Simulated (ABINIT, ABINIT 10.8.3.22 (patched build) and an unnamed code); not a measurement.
# Li2O (Fm-3m): one GW calculation in two programs

Aim: repeat a many-body step on Li2O (Fm-3m) in a second program.

Calculated with ABINIT 10.8.3.22 (patched build) and the unnamed code; LDA and many-body steps on it, plane waves.

This is a report of a sequence of runs, with most program output left out.

**1. The structure**

Symmetry: Fm-3m, No. 225, cubic system. Conventional cell: a = 4.610 Å, b = 4.610 Å, c = 4.610 Å, α = 90.00°, β = 90.00°, γ = 90.00°. Nearest to Li lie 4 O at 2.00 Å. O has 8 Li at 2.00 Å nearest. Farther neighbours and most contacts between anions are not listed.

The cell and positions come from the Crystallography Open Database and are kept as given unless a step says otherwise.

**2. Empty states on the mesh, 4×4×4 mesh, 85 bands**

This step: ABINIT 10.8.3.22 (patched build); DFT, LDA, plane waves, norm-conserving pseudopotentials.

The sums over transitions need many empty states on a uniform mesh; this step solves for them.

run.abi reads:

```
acell 3*1.0 Angstrom
rprim 
  -0.000000000000 2.305000000000 2.305000000000
  2.305000000000 0.000000000000 2.305000000000
  2.305000000000 2.305000000000 -0.000000000000
ntypat 2
znucl 3 8
natom 3
typat 1 1 2
xred 
  0.250000000000 0.250000000000 0.250000000000
  0.750000000000 0.750000000000 0.750000000000
  0.000000000000 0.000000000000 0.000000000000
pp_dirpath "pseudos"
pseudos "Li.upf, O.upf"
ecut 36
ngkpt 4 4 4
nshiftk 1
shiftk 0 0 0
kptopt 1
chksymbreak 0
iscf -2
irdden 1
istwfk *1
nband 85
nbdbuf 6
tolwfr 1e-09
nstep 60
prtvol 0
indata_prefix "in"
outdata_prefix "out"
tmpdata_prefix "tmp"
```

Command:

```
$ abinit run.abi > log
```

1 MPI rank of Arm Neoverse V1, shared host.

This step gave:

| Property | Result |
| --- | --- |
| gap | 4.840 eV |
| k of the valence top | 0, 0, 0 |
| k of the conduction bottom | 0.5, 0.5, 0 |
| least direct gap | 5.306 eV |
| k points computed | 8 |
| lowest point of the top converged band, above the valence top | 109.9971 eV |

On this mesh the gap is 4.840 eV.

The density comes from a self-consistent run that is not shown.

**3. Screening, 4×4×4 mesh, 35 bands, screening to 141.5 eV**

The RPA dielectric matrix is built and inverted for each q.

This step: RPA screening on LDA, plane waves, norm-conserving pseudopotentials.

run.abi: that of step 2 with these lines changed.

```diff
@@ -21,10 +21,11 @@
 chksymbreak 0
-iscf -2
-irdden 1
 istwfk *1
-nband 85
-nbdbuf 6
-tolwfr 1e-09
-nstep 60
-prtvol 0
+occopt 1
+irdwfk 1
+optdriver 3
+nband 35
+ecuteps 5.2
+inclvkb 2
+awtr 1
+symchi 1
 indata_prefix "in"
```

Command:

```
$ abinit run.abi > log
```

This step gave:

- ε∞ with local fields, on this mesh, along the program's q direction: 2.833
- the same without local fields: 3.083
- plasma frequency: 25.99 eV
- plane waves in the screening matrix: 89

Local fields lower ε∞ by 8 %. On a Γ-centred mesh this coarse the value itself is usually too large, while a short band sum pulls it down.

**4. ABINIT, norm-conserving, Godby-Needs plasmon pole**

The self-energy is evaluated for the states that the input lists, and the levels follow from it, in one-shot runs by the linearised quasiparticle equation.

This step: G0W0 on LDA, plane waves, norm-conserving pseudopotentials.

run.abi: that of step 3 with these lines changed.

```diff
@@ -24,8 +24,17 @@
 irdwfk 1
-optdriver 3
+optdriver 4
 nband 35
+gwcalctyp 0
+ecutsigx 36
+symsigma 1
+nkptgw 2
+kptgw 
+  0.0000000000 0.0000000000 0.0000000000
+  0.5000000000 0.5000000000 0.0000000000
+bdgw 
+  4 10
+  5 9
 ecuteps 5.2
-inclvkb 2
-awtr 1
-symchi 1
+irdscr 1
+ppmodel 1
 indata_prefix "in"
```

Command:

```
$ abinit run.abi > log
```

Numbers from this step:

```
G0W0 gap on the points computed              : 7.258 eV
starting gap on the mesh                     : 4.840 eV
k of the valence top                         : 0, 0, 0
k of the conduction bottom                   : 0.5, 0.5, 0
Z at the valence top                         : 0.79
Z at the conduction bottom                   : 0.859
least direct G0W0 gap on the computed points : 7.714 eV
```

The gap on the mesh goes from 4.84 eV to 7.26 eV, a correction of +2.42 eV.

**5. Screening, 4×4×4 mesh, 35 bands, screening to 141.5 eV**

This step: RPA screening on LDA, plane waves, norm-conserving pseudopotentials.

run.abi: that of step 4 with these lines changed.

```diff
@@ -24,17 +24,14 @@
 irdwfk 1
-optdriver 4
+optdriver 3
 nband 35
-gwcalctyp 0
-ecutsigx 36
-symsigma 1
-nkptgw 2
-kptgw 
-  0.0000000000 0.0000000000 0.0000000000
-  0.5000000000 0.5000000000 0.0000000000
-bdgw 
-  4 10
-  5 9
 ecuteps 5.2
-irdscr 1
-ppmodel 1
+inclvkb 2
+awtr 1
+symchi 1
+gwcalctyp 2
+nfreqre 16
+freqremax 40 eV
+nfreqim 8
+spmeth 1
+nomegasf 120
 indata_prefix "in"
```

Command:

```
$ abinit run.abi > log
```

Numbers from this step:

| Property | Result |
| --- | --- |
| ε∞ with local fields, on this mesh, along the program's q direction | 2.837 |
| the same without local fields | 3.088 |
| plasma frequency | 25.99 eV |
| plane waves in the screening matrix | 89 |

**6. ABINIT, norm-conserving, contour deformation**

This step: G0W0 on LDA, plane waves, norm-conserving pseudopotentials.

run.abi: that of step 5 with these lines changed.

```diff
@@ -24,14 +24,16 @@
 irdwfk 1
-optdriver 3
+optdriver 4
 nband 35
+gwcalctyp 2
+ecutsigx 36
+symsigma 1
+nkptgw 2
+kptgw 
+  0.0000000000 0.0000000000 0.0000000000
+  0.5000000000 0.5000000000 0.0000000000
+bdgw 
+  4 10
+  5 9
 ecuteps 5.2
-inclvkb 2
-awtr 1
-symchi 1
-gwcalctyp 2
-nfreqre 16
-freqremax 40 eV
-nfreqim 8
-spmeth 1
-nomegasf 120
+irdscr 1
 indata_prefix "in"
```

Command:

```
$ abinit run.abi > log
```

Numbers from this step:

| Property | Result |
| --- | --- |
| G0W0 gap on the points computed | 7.256 eV |
| starting gap on the mesh | 4.840 eV |
| k of the valence top | 0, 0, 0 |
| k of the conduction bottom | 0.5, 0.5, 0 |
| Z at the valence top | 0.769 |
| Z at the conduction bottom | 0.846 |
| least direct G0W0 gap on the computed points | 7.701 eV |

Against G0W0 in ABINIT (4×4×4 mesh, 35 bands, screening to 141.5 eV, Godby-Needs plasmon pole), the gap moves by −0.002 eV.

**7. The unnamed code, norm-conserving, Godby-Needs plasmon pole**

This step: unnamed code; G0W0 on LDA, plane waves, norm-conserving pseudopotentials.

G0W0 replaces the xc potential by the self-energy, built once from these orbitals. Only a window of levels is corrected, while the sums run over the empty bands that the input names.

input.yaml reads:

```yaml
crystal:
  lattice:
    - [0.0, 2.305, 2.305]
    - [2.305, 0.0, 2.305]
    - [2.305, 2.305, 0.0]
  atoms:
    - { symbol: Li, position: [0.25, 0.25, 0.25] }
    - { symbol: Li, position: [0.75, 0.75, 0.75] }
    - { symbol: O, position: [0.0, 0.0, 0.0] }
kpoints:
  mp_grid: { grid: [4, 4, 4] }
hamiltonian:
  xc: lda
  pseudopotentials: { kind: nc, accuracy: standard }
scf:
  occupations: { method: fixed }
gw:
  n_empty_bands: 29
  ecut_chi: 141.5
  qp_bands: [v2, c2]
  qp_kpoints: [[0.0, 0.0, 0.0], [0.5, 0.5, 0.0]]
  screening: { model: godby_needs }
  pair_densities: pseudo
  plasmon_pole_fit_frequency: 25.9912
basis:
  ecutwfc: 979.61
```

Command:

```
$ dft run input.yaml --threads 1 --pin off --max-ram 1382MiB --backend cpu --events-out ev --progress --plain --runs-dir out
```

Run time: 2.5 s. Hardware: 1 thread; peak memory 0.25 GiB.

This step gave:

* G0W0 gap on the points computed: 7.279 eV
* starting gap on the mesh: 4.837 eV
* Z at the valence top: 0.7886
* Z at the conduction bottom: 0.8571
* k of the valence top: 0, 0, 0
* k of the conduction bottom: 0, -0.5, -0.5
* gap by the linearised equation: 7.296 eV

Against G0W0 in ABINIT (4×4×4 mesh, 35 bands, screening to 141.5 eV, Godby-Needs plasmon pole), the gap moves by +0.021 eV.

**8. The unnamed code, PAW, contour deformation**

This step: G0W0 on LDA, plane waves, PAW.

input.yaml, the sections that differ from step 7:

```yaml
hamiltonian:
  xc: lda
gw:
  n_empty_bands: 29
  ecut_chi: 141.5
  qp_bands: [v2, c2]
  qp_kpoints: [[0.0, 0.0, 0.0], [0.5, 0.5, 0.0]]
  screening: { model: contour_deformation }
# crystal, kpoints, scf: as in step 7
# basis: removed
```

It took 1.4 s on 1 thread; peak memory 0.24 GiB.

Numbers from this step:

```yaml
g0w0_gap_on_the_points_computed: 7.052 eV
starting_gap_on_the_mesh: 4.819 eV
z_at_the_valence_top: 0.7687
z_at_the_conduction_bottom: 0.8446
k_of_the_valence_top: 0, 0, 0
k_of_the_conduction_bottom: 0, -0.5, -0.5
gap_by_the_linearised_equation: 7.078 eV
```

Against G0W0 in ABINIT (4×4×4 mesh, 35 bands, screening to 141.5 eV, contour deformation), the gap moves by −0.204 eV.

**9. The unnamed code, norm-conserving, contour deformation**

This step: G0W0 on LDA, plane waves, norm-conserving pseudopotentials.

input.yaml: that of step 8 with these lines changed.

```diff
@@ -13,2 +13,3 @@
   xc: lda
+  pseudopotentials: { kind: nc, accuracy: standard }
 scf:
@@ -21 +22,4 @@
   screening: { model: contour_deformation }
+  pair_densities: pseudo
+basis:
+  ecutwfc: 979.61
```

Elapsed: 2.6 s, on 1 thread; peak memory 0.23 GiB.

Numbers from this step:

```yaml
g0w0_gap_on_the_points_computed: 7.271 eV
starting_gap_on_the_mesh: 4.837 eV
k_of_the_valence_top: 0, 0, 0
k_of_the_conduction_bottom: 0, -0.5, -0.5
gap_by_the_linearised_equation: 7.303 eV
```

Against G0W0 in ABINIT (4×4×4 mesh, 35 bands, screening to 141.5 eV, contour deformation), the gap moves by +0.015 eV.

**10. The runs together**

Times are wall times on the hardware named with each run, good to a factor of about two.

```tsv
run	mesh	bands	screening cutoff (eV)	DFT gap (eV)	gap on the mesh (eV)	direct (eV)	ε∞ used	time
ABINIT, norm-conserving, Godby-Needs plasmon pole	4×4×4	35	141.5	4.840	7.258	7.714	2.83	-
ABINIT, norm-conserving, contour deformation	4×4×4	35	141.5	4.840	7.256	7.701	2.84	-
unnamed code, norm-conserving, Godby-Needs plasmon pole	4×4×4	35	141.5	4.837	7.279	-	2.83	2.5 s
unnamed code, PAW, contour deformation	4×4×4	35	141.5	4.819	7.052	-	2.84	1.4 s
unnamed code, norm-conserving, contour deformation	4×4×4	35	141.5	4.837	7.271	-	2.83	2.6 s
```

**11. Summary of results**

```json
{
  "ABINIT, norm-conserving, Godby-Needs plasmon pole": "7.258 eV",
  "ABINIT, norm-conserving, contour deformation": "7.256 eV",
  "unnamed code, norm-conserving, Godby-Needs plasmon pole": "7.279 eV",
  "unnamed code, PAW, contour deformation": "7.052 eV",
  "unnamed code, norm-conserving, contour deformation": "7.271 eV",
  "known limits": "not at the basis limit; coarse k mesh"
}
```

In words: unnamed code, norm-conserving, Godby-Needs plasmon pole lies +0.021 eV from ABINIT, norm-conserving, Godby-Needs plasmon pole; the starts differ by −0.004 eV and the shifts by +0.024 eV. The unnamed code solves the quasiparticle equation for its root while ABINIT linearises it; linearised, the unnamed code gives 7.296 eV, +0.038 eV from ABINIT. The unnamed code, PAW, contour deformation lies −0.204 eV from ABINIT, norm-conserving, contour deformation; the starts differ by −0.021 eV and the shifts by −0.183 eV. The unnamed code solves the quasiparticle equation for its root while ABINIT linearises it; linearised, the unnamed code gives 7.078 eV, −0.178 eV from ABINIT. The unnamed code, norm-conserving, contour deformation lies +0.015 eV from ABINIT, norm-conserving, contour deformation; the starts differ by −0.004 eV and the shifts by +0.019 eV. The unnamed code solves the quasiparticle equation for its root while ABINIT linearises it; linearised, the unnamed code gives 7.303 eV, +0.047 eV from ABINIT. Rows with PAW differ in potentials and in the treatment of core-valence exchange; only pairs with norm-conserving files and the same frequency model test the programs themselves. The unnamed code builds its density on the GW mesh itself and its time holds the whole chain; ABINIT read a density from a denser mesh. Bands and cutoff are finite, so the gap is not at the basis limit. The miss can reach some tenths of an eV and take either sign; the mesh is an error of its own. In the G0W0 runs levels were corrected at 2 k points alone, so a gap called «on the mesh» is the least over those, and an edge elsewhere would be missed. The 4×4×4 mesh is coarse for this cell (its supercell is 13 Å along the shortest edge). The RPA ε∞ on it, from the LDA start, is 2.83; such meshes misread the long-range screening, most where the gap is narrow.

[Paths, hosts, dates, memory and timing lines, banners, echoed tables and standing remarks are left out of the program output.]

[Logs are printed without paths, hosts, clocks, repeated set-up lines and the standing remarks that a program may print on its own settings, such as how far it seeks lower states.]

[Runs of the session that timed out or met a known fault of the program may be left out.]

[Hosts, paths, dates, database ids (printed as entryN), source tags and the programs' standing remarks are cut or masked in the printed files.]

[G0W0 gaps are taken among the corrected bands and points alone; a level outside them can change the order at an edge.]

[Where the unnamed code stands beside ABINIT at settings called matched, ABINIT's density can come from a denser mesh and the files from another edition; pairs whose starting gaps differed by over 0.03 eV were left out, so agreement reads better than it is.]
